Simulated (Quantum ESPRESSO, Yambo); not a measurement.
# Excitons of SnTe (Fm-3m): kernels and approximations, part 2 of 3

Aim: the absorption spectrum of SnTe (Fm-3m) with electron-hole interaction, and what each part of the kernel does.

Quantum ESPRESSO 7.5 and Yambo 5.3.0; PBE and many-body steps on it, plane waves. Known limits of the many-body steps: not at the basis limit; screening runs away on this mesh; coarse k mesh; bindings not settled in the k mesh.

So far. Step 4 (Screening and self-energy, 4×4×4 mesh, 230 bands …): The gap on the mesh goes from 0.26 eV to 0.35 eV, a correction of +0.09 eV. Step 5 (Excitons): The lowest state lies at 0.328 eV, 0.024 eV under the direct gap.

The database entry behind the starting cell differs from later determinations by our own check (about 0.3 % short), so it need not match the best structure at ambient conditions.

## Step 6: Beyond Tamm-Dancoff

Level of this step: Bethe-Salpeter equation on PBE with a scissors shift with spin-orbit coupling, plane waves, norm-conserving pseudopotentials (Yambo).

bse4.in reads:

```
optics
bss
bse
em1s
dipoles
rim_cut
RandQpts= 1000000
RandGvec= 1 RL
Chimod= "HARTREE"
BSKmod= "SEX"
BSEmod= "coupling"
BSSmod= "d"
BSENGexx= 30 Ry
BSENGBlk= 6 Ry
% BSEQptR
 1 | 1 |
%
% BSEBands
 43 | 52 |
%
% BEnRange
 0 | 4 | eV
%
% BDmRange
 0.1 | 0.1 | eV
%
BEnSteps= 81
% BLongDir
 1 | 0 | 0 |
%
% BndsRnXs
 1 | 130 |
%
NGsBlkXs= 6 Ry
% LongDrXs
 1 | 1 | 1 |
%
% KfnQP_E
 0.088 | 1.0 | 1.0 |
%
WRbsWF
```

Command:

```bash
$ OMP_NUM_THREADS=2 mpirun -n 2 yambo -F bse4.in -J bse4,bse3_W -C bse4 > bse4.log
```

Output:

```text
 Yambo, version 5.3.0

 [02] CORE Variables Setup
 =========================

  [... cell, symmetries and grids as in the set-up ...]

  [02.05] Energies & Occupations
  ==============================

  [X] === General ===
  [X] Electronic Temperature                        :  0.000000  0.000000 [eV K]
  [X] Bosonic    Temperature                        :  0.000000  0.000000 [eV K]
  [X] Finite Temperature mode                       : no
  [X] El. density                                   :  0.73527E+24 [cm-3]
  [X] Fermi Level                                   :  11.36445 [eV]

  [X] === Gaps and Widths ===
  [X] Conduction Band Min                           :  0.263850 [eV]
  [X] Valence Band Max                              :  0.000000 [eV]
  [X] Filled Bands                                  :   46
  [X] Empty Bands                                   :   47  230
  [X] Direct Gap                                    :  0.263850 [eV]
  [X] Direct Gap localized at k                     :  3
  [X] Indirect Gap                                  :  0.263850 [eV]
  [X] Indirect Gap between kpts                     :  3  3
  [X] Last valence band width                       :  3.416809 [eV]
  [X] 1st conduction band width                     :  2.640393 [eV]

 [03] Transferred momenta grid and indexing
 ==========================================

 IBZ Q-points                                      :   8
 BZ  Q-points                                      :   64

 K/Q-points units:
 rlu = crystal or reduced units; cc = cartesian coordinates; iku = interal k-units

 Q [1]          [rlu]:  0.000000  0.000000  0.000000
 Q [2]          [rlu]:  0.78548E-18  0.78548E-18  0.25000
 Q [3]          [rlu]: -0.15710E-17 -0.15710E-17 -0.50000
[...]
[K+QP] Valence Band Max                           :  0.000000 [eV]
  [K+QP] Filled Bands                               :   46
  [K+QP] Empty Bands                                :   47  230
  [K+QP] Direct Gap                                 :  0.351850 [eV]
  [K+QP] Direct Gap localized at k                  :  3
  [K+QP] Indirect Gap                               :  0.351850 [eV]
  [K+QP] Indirect Gap between kpts                  :  3  3
  [K+QP] Last valence band width                    :  3.416809 [eV]
  [K+QP] 1st conduction band width                  :  2.640393 [eV]

  [coarse-grid] Minimum Bare Gap        [ev]:  0.263850
  [coarse-grid] Minimum Gap Correction  [ev]:  0.088000

  Eqp @ K [1]
  -159.5197 -159.5197 -129.7487 -129.7487 -116.3352 -116.3352 -106.6265 -106.6265
  -106.6265 -106.6265  -90.8014  -90.8014  -83.2360  -83.2360  -83.2360  -83.2360
  -37.79250 -37.79250 -37.79250 -37.79250 -36.32919 -36.32919 -36.32919 -36.32919
[...]
Eqp @ K [2]
[...]
Eqp @ K [3]
[...]
Eqp @ K [4]
[...]
Eqp @ K [5]
[...]
[... 2 further k-points ...]
  Eqp @ K [8]
[...]
19.48035  19.48035  19.51562  19.51562  19.52968  19.52968  19.53297  19.53297
   20.80092  20.80092  20.80895  20.80895  23.94111  23.94111  23.98655  23.98655

 [06] Dipoles
 ============

  [06.01] Setup: observables and procedures
  =========================================

  [WARNING] [r,Vnl^pseudo] included in position and velocity dipoles.

  [WARNING] In case H contains other non local terms, these are neglected

 [07] Static Dielectric Matrix
 =============================

    [08.01.05.02] Main kernel loop
    ==============================

    [08.01.05.03] Wave-Function Phases
    ==================================

    [BSE] WF phases found       :  19.42708 [o/o]

   [08.01.06] BSE solver(s) @q1
   ============================

   [08.01.07] Diago Solver @q1
   ===========================

   [WARNING] Parallel non-herm diag not yet implemented. Switching to LK

 [11] Game Over & Game summary
```

Numbers from this step:

| Quantity | Value |
| --- | --- |
| transitions in the window | 1536 |
| direct gap of the transition levels | 0.3518 eV |
| lowest state | 0.3279 eV |
| first strong exciton (over a fiftieth of the strongest listed) | 0.3378 eV |
| binding of the lowest state below the direct gap | 0.02393 eV |
| Coulomb term of one mesh cell | 0.008954 eV |

The lowest state lies at 0.328 eV, 0.024 eV under the direct gap.

The ε₂ has structure finer than the step of the table below, so its rows give means over 0.2 eV, whole bins alone (the curve runs from 0 to 4 eV). Peaks (eV: height): BSE 0.35: 524, 1.75: 111; no electron-hole interaction 0.35: 545, 1.80: 100.

Field along x; broadening 0.1 eV; transition window only. Limits: finite bands, cutoff and mesh; screening runs away on this mesh. Table of ε₂ by photon energy; means over each step:

| photon energy (eV) | BSE | no electron-hole interaction |
| --- | --- | --- |
| 0.2 | 203 | 184 |
| 0.4 | 361 | 389 |
| 0.6 | 73.0 | 83.3 |
| 0.8 | 22.6 | 24.8 |
| 1.0 | 11.5 | 12.3 |
| 1.2 | 9.02 | 9.18 |
| 1.4 | 12.4 | 11.8 |
| 1.6 | 40.7 | 35.3 |
| 1.8 | 94.8 | 92.0 |
| 2.0 | 43.5 | 52.0 |
| 2.2 | 16.8 | 20.2 |
| 2.4 | 9.47 | 10.5 |
| 2.6 | 5.71 | 6.25 |
| 2.8 | 6.77 | 8.28 |
| 3.0 | 9.67 | 12.3 |
| 3.2 | 6.53 | 7.22 |
| 3.4 | 10.1 | 10.4 |
| 3.6 | 5.44 | 6.23 |
| 3.8 | 2.45 | 2.88 |

## Step 7: Finite momentum (q 2)

bse5.in reads:

```
optics
bss
bse
em1s
dipoles
rim_cut
RandQpts= 1000000
RandGvec= 1 RL
Chimod= "HARTREE"
BSKmod= "SEX"
BSEmod= "resonant"
BSSmod= "d"
BSENGexx= 30 Ry
BSENGBlk= 6 Ry
% BSEQptR
 2 | 2 |
%
% BSEBands
 43 | 52 |
%
% BEnRange
 0 | 3 | eV
%
% BDmRange
 0.1 | 0.1 | eV
%
BEnSteps= 61
% BLongDir
 1 | 0 | 0 |
%
% BndsRnXs
 1 | 130 |
%
NGsBlkXs= 6 Ry
% LongDrXs
 1 | 1 | 1 |
%
% KfnQP_E
 0.088 | 1.0 | 1.0 |
%
WRbsWF
```

Command:

```bash
$ OMP_NUM_THREADS=2 mpirun -n 2 yambo -F bse5.in -J bse5,bse3_W -C bse5 > bse5.log
```

Output:

```text
 Yambo, version 5.3.0

 [02] CORE Variables Setup
 =========================

  [... cell, symmetries and grids as in the set-up ...]

  [02.05] Energies & Occupations
  ==============================

  [X] === General ===
  [X] Electronic Temperature                        :  0.000000  0.000000 [eV K]
  [X] Bosonic    Temperature                        :  0.000000  0.000000 [eV K]
  [X] Finite Temperature mode                       : no
  [X] El. density                                   :  0.73527E+24 [cm-3]
  [X] Fermi Level                                   :  11.36445 [eV]

  [X] === Gaps and Widths ===
  [X] Conduction Band Min                           :  0.263850 [eV]
  [X] Valence Band Max                              :  0.000000 [eV]
  [X] Filled Bands                                  :   46
  [X] Empty Bands                                   :   47  230
  [X] Direct Gap                                    :  0.263850 [eV]
  [X] Direct Gap localized at k                     :  3
  [X] Indirect Gap                                  :  0.263850 [eV]
  [X] Indirect Gap between kpts                     :  3  3
  [X] Last valence band width                       :  3.416809 [eV]
  [X] 1st conduction band width                     :  2.640393 [eV]

 [03] Transferred momenta grid and indexing
 ==========================================

 IBZ Q-points                                      :   8
 BZ  Q-points                                      :   64

 K/Q-points units:
 rlu = crystal or reduced units; cc = cartesian coordinates; iku = interal k-units

 Q [1]          [rlu]:  0.000000  0.000000  0.000000
 Q [2]          [rlu]:  0.78548E-18  0.78548E-18  0.25000
 Q [3]          [rlu]: -0.15710E-17 -0.15710E-17 -0.50000
[...]
[K+QP] El. density                                :  0.73527E+24 [cm-3]
  [K+QP] Fermi Level                                :  0.000000 [eV]

  [K+QP] === Gaps and Widths ===
  [K+QP] Conduction Band Min                        :  0.351850 [eV]
  [K+QP] Valence Band Max                           :  0.000000 [eV]
  [K+QP] Filled Bands                               :   46
  [K+QP] Empty Bands                                :   47  230
  [K+QP] Direct Gap                                 :  0.351850 [eV]
  [K+QP] Direct Gap localized at k                  :  3
  [K+QP] Indirect Gap                               :  0.351850 [eV]
  [K+QP] Indirect Gap between kpts                  :  3  3
  [K+QP] Last valence band width                    :  3.416809 [eV]
  [K+QP] 1st conduction band width                  :  2.640393 [eV]

  [coarse-grid] Minimum Bare Gap        [ev]:  0.263850
  [coarse-grid] Minimum Gap Correction  [ev]:  0.088000

  Eqp @ K [1]
  -159.5197 -159.5197 -129.7487 -129.7487 -116.3352 -116.3352 -106.6265 -106.6265
  -106.6265 -106.6265  -90.8014  -90.8014  -83.2360  -83.2360  -83.2360  -83.2360
  -37.79250 -37.79250 -37.79250 -37.79250 -36.32919 -36.32919 -36.32919 -36.32919
[...]
Eqp @ K [2]
[...]
Eqp @ K [3]
[...]
Eqp @ K [4]
[...]
Eqp @ K [5]
[...]
[... 2 further k-points ...]
  Eqp @ K [8]
[...]
19.48035  19.48035  19.51562  19.51562  19.52968  19.52968  19.53297  19.53297
   20.80092  20.80092  20.80895  20.80895  23.94111  23.94111  23.98655  23.98655

 [06] Dipoles
 ============

  [06.01] Setup: observables and procedures
  =========================================

  [WARNING] [r,Vnl^pseudo] included in position and velocity dipoles.

  [WARNING] In case H contains other non local terms, these are neglected

 [07] Static Dielectric Matrix
 =============================

    [08.01.05.02] Main kernel loop
    ==============================

   [08.01.06] BSE solver(s) @q2
   ============================

   [08.01.07] Diago Solver @q2
   ===========================

 [11] Game Over & Game summary
```

Numbers from this step:

```yaml
transitions_in_the_window: 1536
lowest_state: 1.112 eV
first_strong_exciton_over_a_fiftieth_of_the_strongest_listed: 1.143 eV
```

The lowest state lies at 1.112 eV.

Longitudinal response along q; broadening 0.1 eV; transition window only; momentum transfer q number 2. Limits: finite bands, cutoff and mesh; screening runs away on this mesh; exciton not shown settled in the k mesh. ε₂ against photon energy; read off at these points:

| photon energy (eV) | BSE | no electron-hole interaction |
| --- | --- | --- |
| 0.00 | 0.189 | 0.180 |
| 0.15 | 0.216 | 0.206 |
| 0.30 | 0.252 | 0.241 |
| 0.45 | 0.301 | 0.290 |
| 0.55 | 0.346 | 0.335 |
| 0.70 | 0.450 | 0.445 |
| 0.85 | 0.662 | 0.684 |
| 1.00 | 1.31 | 1.50 |
| 1.15 | 3.20 | 3.22 |
| 1.30 | 3.20 | 2.98 |
| 1.40 | 4.31 | 3.87 |
| 1.45 | 3.83 | 3.36 |
| 1.55 | 2.23 | 1.98 |
| 1.70 | 2.29 | 2.06 |
| 1.85 | 2.86 | 2.68 |
| 2.00 | 3.58 | 3.11 |
| 2.15 | 7.22 | 6.42 |
| 2.25 | 14.3 | 12.2 |
| 2.30 | 13.7 | 11.2 |
| 2.45 | 8.89 | 7.46 |
| 2.55 | 13.5 | 11.1 |
| 2.70 | 20.8 | 16.4 |
| 2.85 | 21.9 | 18.0 |
| 3.00 | 19.6 | 17.1 |

## Step 8: Finite momentum (q 3)

bse6.in, as its differences from bse5.in of step 7:

```diff
@@ -15,3 +15,3 @@
 % BSEQptR
- 2 | 2 |
+ 3 | 3 |
 %
```

Command:

```bash
$ OMP_NUM_THREADS=2 mpirun -n 2 yambo -F bse6.in -J bse6,bse3_W -C bse6 > bse6.log
```

Output:

```text
 Yambo, version 5.3.0

 [02] CORE Variables Setup
 =========================

  [... cell, symmetries and grids as in the set-up ...]

  [02.05] Energies & Occupations
  ==============================

  [X] === General ===
  [X] Electronic Temperature                        :  0.000000  0.000000 [eV K]
  [X] Bosonic    Temperature                        :  0.000000  0.000000 [eV K]
  [X] Finite Temperature mode                       : no
  [X] El. density                                   :  0.73527E+24 [cm-3]
[...]
20.80092  20.80092  20.80895  20.80895  23.94111  23.94111  23.98655  23.98655

 [06] Dipoles
 ============

  [06.01] Setup: observables and procedures
  =========================================

  [WARNING] [r,Vnl^pseudo] included in position and velocity dipoles.

  [WARNING] In case H contains other non local terms, these are neglected

 [07] Static Dielectric Matrix
 =============================

    [08.01.05.02] Main kernel loop
    ==============================

   [08.01.06] BSE solver(s) @q3
   ============================

   [08.01.07] Diago Solver @q3
   ===========================

 [11] Game Over & Game summary
```

Numbers from this step:

| Quantity | Value |
| --- | --- |
| transitions in the window | 1536 |
| lowest state | 1.726 eV |
| first strong exciton (over a fiftieth of the strongest listed) | 1.737 eV |

The lowest state lies at 1.726 eV.

Longitudinal response along q; broadening 0.1 eV; transition window only; momentum transfer q number 3. Limits: finite bands, cutoff and mesh; screening runs away on this mesh; exciton not shown settled in the k mesh. Table of ε₂ by photon energy; read off at these points:

| photon energy (eV) | BSE | no electron-hole interaction |
| --- | --- | --- |
| 0.00 | 0.0195 | 0.0194 |
| 0.15 | 0.0212 | 0.0210 |
| 0.30 | 0.0232 | 0.0229 |
| 0.45 | 0.0256 | 0.0252 |
| 0.55 | 0.0274 | 0.0270 |
| 0.70 | 0.0308 | 0.0301 |
| 0.85 | 0.0350 | 0.0341 |
| 1.00 | 0.0407 | 0.0393 |
| 1.15 | 0.0488 | 0.0468 |
| 1.30 | 0.0618 | 0.0587 |
| 1.45 | 0.0877 | 0.0825 |
| 1.55 | 0.127 | 0.119 |
| 1.70 | 0.324 | 0.302 |
| 1.75 | 0.414 | 0.360 |
| 1.85 | 0.383 | 0.321 |
| 2.00 | 0.328 | 0.289 |
| 2.15 | 0.494 | 0.476 |
| 2.30 | 0.687 | 0.582 |
| 2.40 | 1.07 | 0.740 |
| 2.45 | 1 | 0.693 |
| 2.55 | 0.615 | 0.546 |
| 2.70 | 0.613 | 0.661 |
| 2.80 | 0.867 | 0.888 |
| 2.85 | 0.782 | 0.765 |
| 3.00 | 0.802 | 0.805 |

## Step 9: RPA with local fields (no direct term)

bse7.in reads:

```
optics
bss
bse
em1s
dipoles
rim_cut
RandQpts= 1000000
RandGvec= 1 RL
Chimod= "HARTREE"
BSKmod= "HARTREE"
BSEmod= "resonant"
BSSmod= "h"
BSENGexx= 30 Ry
BSENGBlk= 6 Ry
% BSEQptR
 1 | 1 |
%
% BSEBands
 41 | 52 |
%
% BEnRange
 0 | 5 | eV
%
% BDmRange
 0.1 | 0.1 | eV
%
BEnSteps= 101
% BLongDir
 1 | 0 | 0 |
%
% BndsRnXs
 1 | 130 |
%
NGsBlkXs= 6 Ry
% LongDrXs
 1 | 1 | 1 |
%
% KfnQP_E
 0.088 | 1.0 | 1.0 |
%
BSHayTrs= -0.02
```

Command:

```bash
$ OMP_NUM_THREADS=2 mpirun -n 2 yambo -F bse7.in -J bse7,bse3_W -C bse7 > bse7.log
```

Output:

```text
 Yambo, version 5.3.0

 [02] CORE Variables Setup
 =========================

  [... cell, symmetries and grids as in the set-up ...]

  [02.05] Energies & Occupations
  ==============================

  [X] === General ===
  [X] Electronic Temperature                        :  0.000000  0.000000 [eV K]
  [X] Bosonic    Temperature                        :  0.000000  0.000000 [eV K]
  [X] Finite Temperature mode                       : no
  [X] El. density                                   :  0.73527E+24 [cm-3]
[...]
[BSE] Exchange components :  1243

   [08.01.06] Main kernel loop
   ===========================

  [08.02] BSE solver(s) @q1
  =========================

  [08.03] Haydock Solver in the optics basis @q1 using the hermitian scheme
  =========================================================================

  Accuracy (requested)      : -0.020000 [o/o]

  [WARNING] [EPS_extend] Possible inaccuracy in the EPS prolungation

  [WARNING] [EPS_extend] Possible inaccuracy in the EPS prolungation

  [WARNING] [EPS_extend] Possible inaccuracy in the EPS prolungation

  [WARNING] [EPS_extend] Possible inaccuracy in the EPS prolungation
  Iterations                :   44

 [11] Game Over & Game summary
```

This step gave:

| Property | Result |
| --- | --- |
| transitions in the window | 2304 |
| direct gap of the transition levels | 0.3518 eV |

## Step 10: Window without empty bands

bse8.in reads:

```
optics
bss
bse
em1s
dipoles
rim_cut
RandQpts= 1000000
RandGvec= 1 RL
Chimod= "HARTREE"
BSKmod= "SEX"
BSEmod= "resonant"
BSSmod= "d"
BSENGexx= 30 Ry
BSENGBlk= 6 Ry
% BSEQptR
 1 | 1 |
%
% BSEBands
 45 | 46 |
%
% BEnRange
 0 | 3 | eV
%
% BDmRange
 0.1 | 0.1 | eV
%
BEnSteps= 61
% BLongDir
 1 | 0 | 0 |
%
% BndsRnXs
 1 | 130 |
%
NGsBlkXs= 6 Ry
% LongDrXs
 1 | 1 | 1 |
%
% KfnQP_E
 0.088 | 1.0 | 1.0 |
%
WRbsWF
```

Command:

```bash
$ OMP_NUM_THREADS=2 mpirun -n 2 yambo -F bse8.in -J bse8,bse3_W -C bse8 > bse8.log
```

Output:

```text
 Yambo, version 5.3.0

 [02] CORE Variables Setup
 =========================

  [... cell, symmetries and grids as in the set-up ...]

  [02.05] Energies & Occupations
  ==============================

  [X] === General ===
  [X] Electronic Temperature                        :  0.000000  0.000000 [eV K]
  [X] Bosonic    Temperature                        :  0.000000  0.000000 [eV K]
  [X] Finite Temperature mode                       : no
  [X] El. density                                   :  0.73527E+24 [cm-3]
  [X] Fermi Level                                   :  11.36445 [eV]

  [X] === Gaps and Widths ===
  [X] Conduction Band Min                           :  0.263850 [eV]
  [X] Valence Band Max                              :  0.000000 [eV]
  [X] Filled Bands                                  :   46
  [X] Empty Bands                                   :   47  230
  [X] Direct Gap                                    :  0.263850 [eV]
  [X] Direct Gap localized at k                     :  3
  [X] Indirect Gap                                  :  0.263850 [eV]
  [X] Indirect Gap between kpts                     :  3  3
  [X] Last valence band width                       :  3.416809 [eV]
  [X] 1st conduction band width                     :  2.640393 [eV]

 [03] Transferred momenta grid and indexing
 ==========================================

 IBZ Q-points                                      :   8
 BZ  Q-points                                      :   64

 K/Q-points units:
 rlu = crystal or reduced units; cc = cartesian coordinates; iku = interal k-units

 Q [1]          [rlu]:  0.000000  0.000000  0.000000
 Q [2]          [rlu]:  0.78548E-18  0.78548E-18  0.25000
 Q [3]          [rlu]: -0.15710E-17 -0.15710E-17 -0.50000
[...]
[K+QP] Finite Temperature mode                    : no
  [K+QP] El. density                                :  0.73527E+24 [cm-3]
  [K+QP] Fermi Level                                :  0.000000 [eV]

  [K+QP] === Gaps and Widths ===
  [K+QP] Conduction Band Min                        :  0.263850 [eV]
  [K+QP] Valence Band Max                           :  0.000000 [eV]
  [K+QP] Filled Bands                               :   46
  [K+QP] Empty Bands                                :   47  230
  [K+QP] Direct Gap                                 :  0.263850 [eV]
  [K+QP] Direct Gap localized at k                  :  3
  [K+QP] Indirect Gap                               :  0.263850 [eV]
  [K+QP] Indirect Gap between kpts                  :  3  3
  [K+QP] Last valence band width                    :  3.416809 [eV]
  [K+QP] 1st conduction band width                  :  2.640393 [eV]

  [coarse-grid] Minimum Bare Gap        [ev]:  0.263850
  [coarse-grid] Minimum Gap Correction  [ev]:  0.000000

  Eqp @ K [1]
  -159.5197 -159.5197 -129.7487 -129.7487 -116.3352 -116.3352 -106.6265 -106.6265
  -106.6265 -106.6265  -90.8014  -90.8014  -83.2360  -83.2360  -83.2360  -83.2360
  -37.79250 -37.79250 -37.79250 -37.79250 -36.32919 -36.32919 -36.32919 -36.32919
[...]
Eqp @ K [2]
[...]
Eqp @ K [3]
[...]
Eqp @ K [4]
[...]
Eqp @ K [5]
[...]
[... 2 further k-points ...]
  Eqp @ K [8]
[...]
19.39235  19.39235  19.42762  19.42762  19.44168  19.44168  19.44497  19.44497
   20.71292  20.71292  20.72095  20.72095  23.85311  23.85311  23.89855  23.89855

 [06] Dipoles
 ============

  [06.01] Setup: observables and procedures
  =========================================

  [WARNING] [r,Vnl^pseudo] included in position and velocity dipoles.

  [WARNING] In case H contains other non local terms, these are neglected

 [07] Static Dielectric Matrix
 =============================

[ERROR] STOP signal received while in[08.01.01] Transition pre-analysis @q1
[ERROR] The whole BSE has zero dimension !
```

The run stopped with an error.

The program's words: [ERROR] STOP signal received while in[08.01.01] Transition pre-analysis @q1 [ERROR] The whole BSE has zero dimension !

The fault put into this input: window without empty bands.

(Continued in part 3 of 3.)

[Paths, hosts, dates, memory and timing lines, banners, echoed tables and standing remarks are left out of the program output.]

[Logs are printed without paths, hosts, clocks, repeated set-up lines and the standing remarks that a program may print on its own settings, such as how far it seeks lower states.]

[Runs of the session that timed out or met a known fault of the program may be left out.]

[Hosts, paths, dates, database ids (printed as entryN), source tags and the programs' standing remarks are cut or masked in the printed files.]
